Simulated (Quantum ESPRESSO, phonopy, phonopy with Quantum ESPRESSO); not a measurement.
### LiBr (Fm-3m): a volume series of phonon spectra

The structure is cubic, space group Fm-3m (No. 225). Conventional cell: a = 5.323 Å, b = 5.323 Å, c = 5.323 Å, α = 90.00°, β = 90.00°, γ = 90.00°. Li has 6 Br at 2.66 Å nearest. Br has 6 Li at 2.66 Å nearest. Farther neighbours and most contacts between anions are not listed.

```yaml
method: DFT LDA, scalar-relativistic, plane waves, GBRV ultrasoft pseudopotentials
program: Quantum ESPRESSO 7.5, phonopy with Quantum ESPRESSO 4.10.0 / 7.5 and phonopy 4.10.0
settings_of_one_run: cutoff 45 Ry, 6×6×6 k-mesh, fixed occupations, 3×3×3 supercell, supercell k mesh 2×2×2, displacement 0.02 Å
notes: The supercell is 9.5 Å across at its narrowest and was not tested against a larger one: only its own wavevectors are exact, and acoustic branches between them, with the entropy at low temperature, can be off.
volume_expansion_coefficient_at_300_k: 176.2 1e-6/K
isothermal_bulk_modulus_at_300_k: 23.86 GPa
c_p_at_300_k: 26.33 J/mol-atom/K
grueneisen_parameter_at_300_k: 2.113
mean_mode_grueneisen_parameter_at_300_k: 1.91
```

Near room temperature LiBr expands by 176 × 10⁻⁶/K in volume by LDA, with C_P = 26.3 J/(mol K) per mole of atoms and B_T = 23.9 GPa. The table stops at 400 K because beyond it the fitted volume comes within 1 % of the largest computed cell, where the fit loses its support.

Measured cost of this study's runs, whether or not they are used above (LDA, LiBr, cutoff 45 Ry), on shared hosts:

| program | run | atoms | k-mesh | supercell | hardware | runs | wall time |
| --- | --- | --- | --- | --- | --- | --- | --- |
| Quantum ESPRESSO's pw.x | SCF | 2 | 6×6×6 | – | 8 MPI ranks of Arm Neoverse V1 | 1 | 1.4 s |
| Quantum ESPRESSO's pw.x | cell relaxation | 2 | 4×4×4 | – | 8 MPI ranks of Arm Neoverse V1 | 1 | 5 s |
| Quantum ESPRESSO's pw.x | SCF | 2 | 4×4×4 | – | 8 MPI ranks of Arm Neoverse V1 | 6 | 1.4 to 1.5 s each |
| Quantum ESPRESSO's ph.x | phonons by linear response | 2 | 4×4×4 | – | 8 MPI ranks of Arm Neoverse V1 | 6 | 13 to 14 s each |
| Quantum ESPRESSO's pw.x | SCF | 54 in the unit cell | 2×2×2 | 3×3×3 | 4 MPI ranks of Arm Neoverse V1 | 7 | 14 to 16 min each |

Each time is that of one step. Some steps read the files of earlier runs, which need not all be listed here.

[Logs are printed without paths, hosts, clocks, repeated set-up lines and the standing remarks that a program may print on its own settings, such as how far it seeks lower states.]

[Hosts, paths, dates, database ids (printed as entryN), source tags and the programs' standing remarks are cut or masked in the printed files.]

[A step with changed settings may run another functional than the one named; its input shows which.]
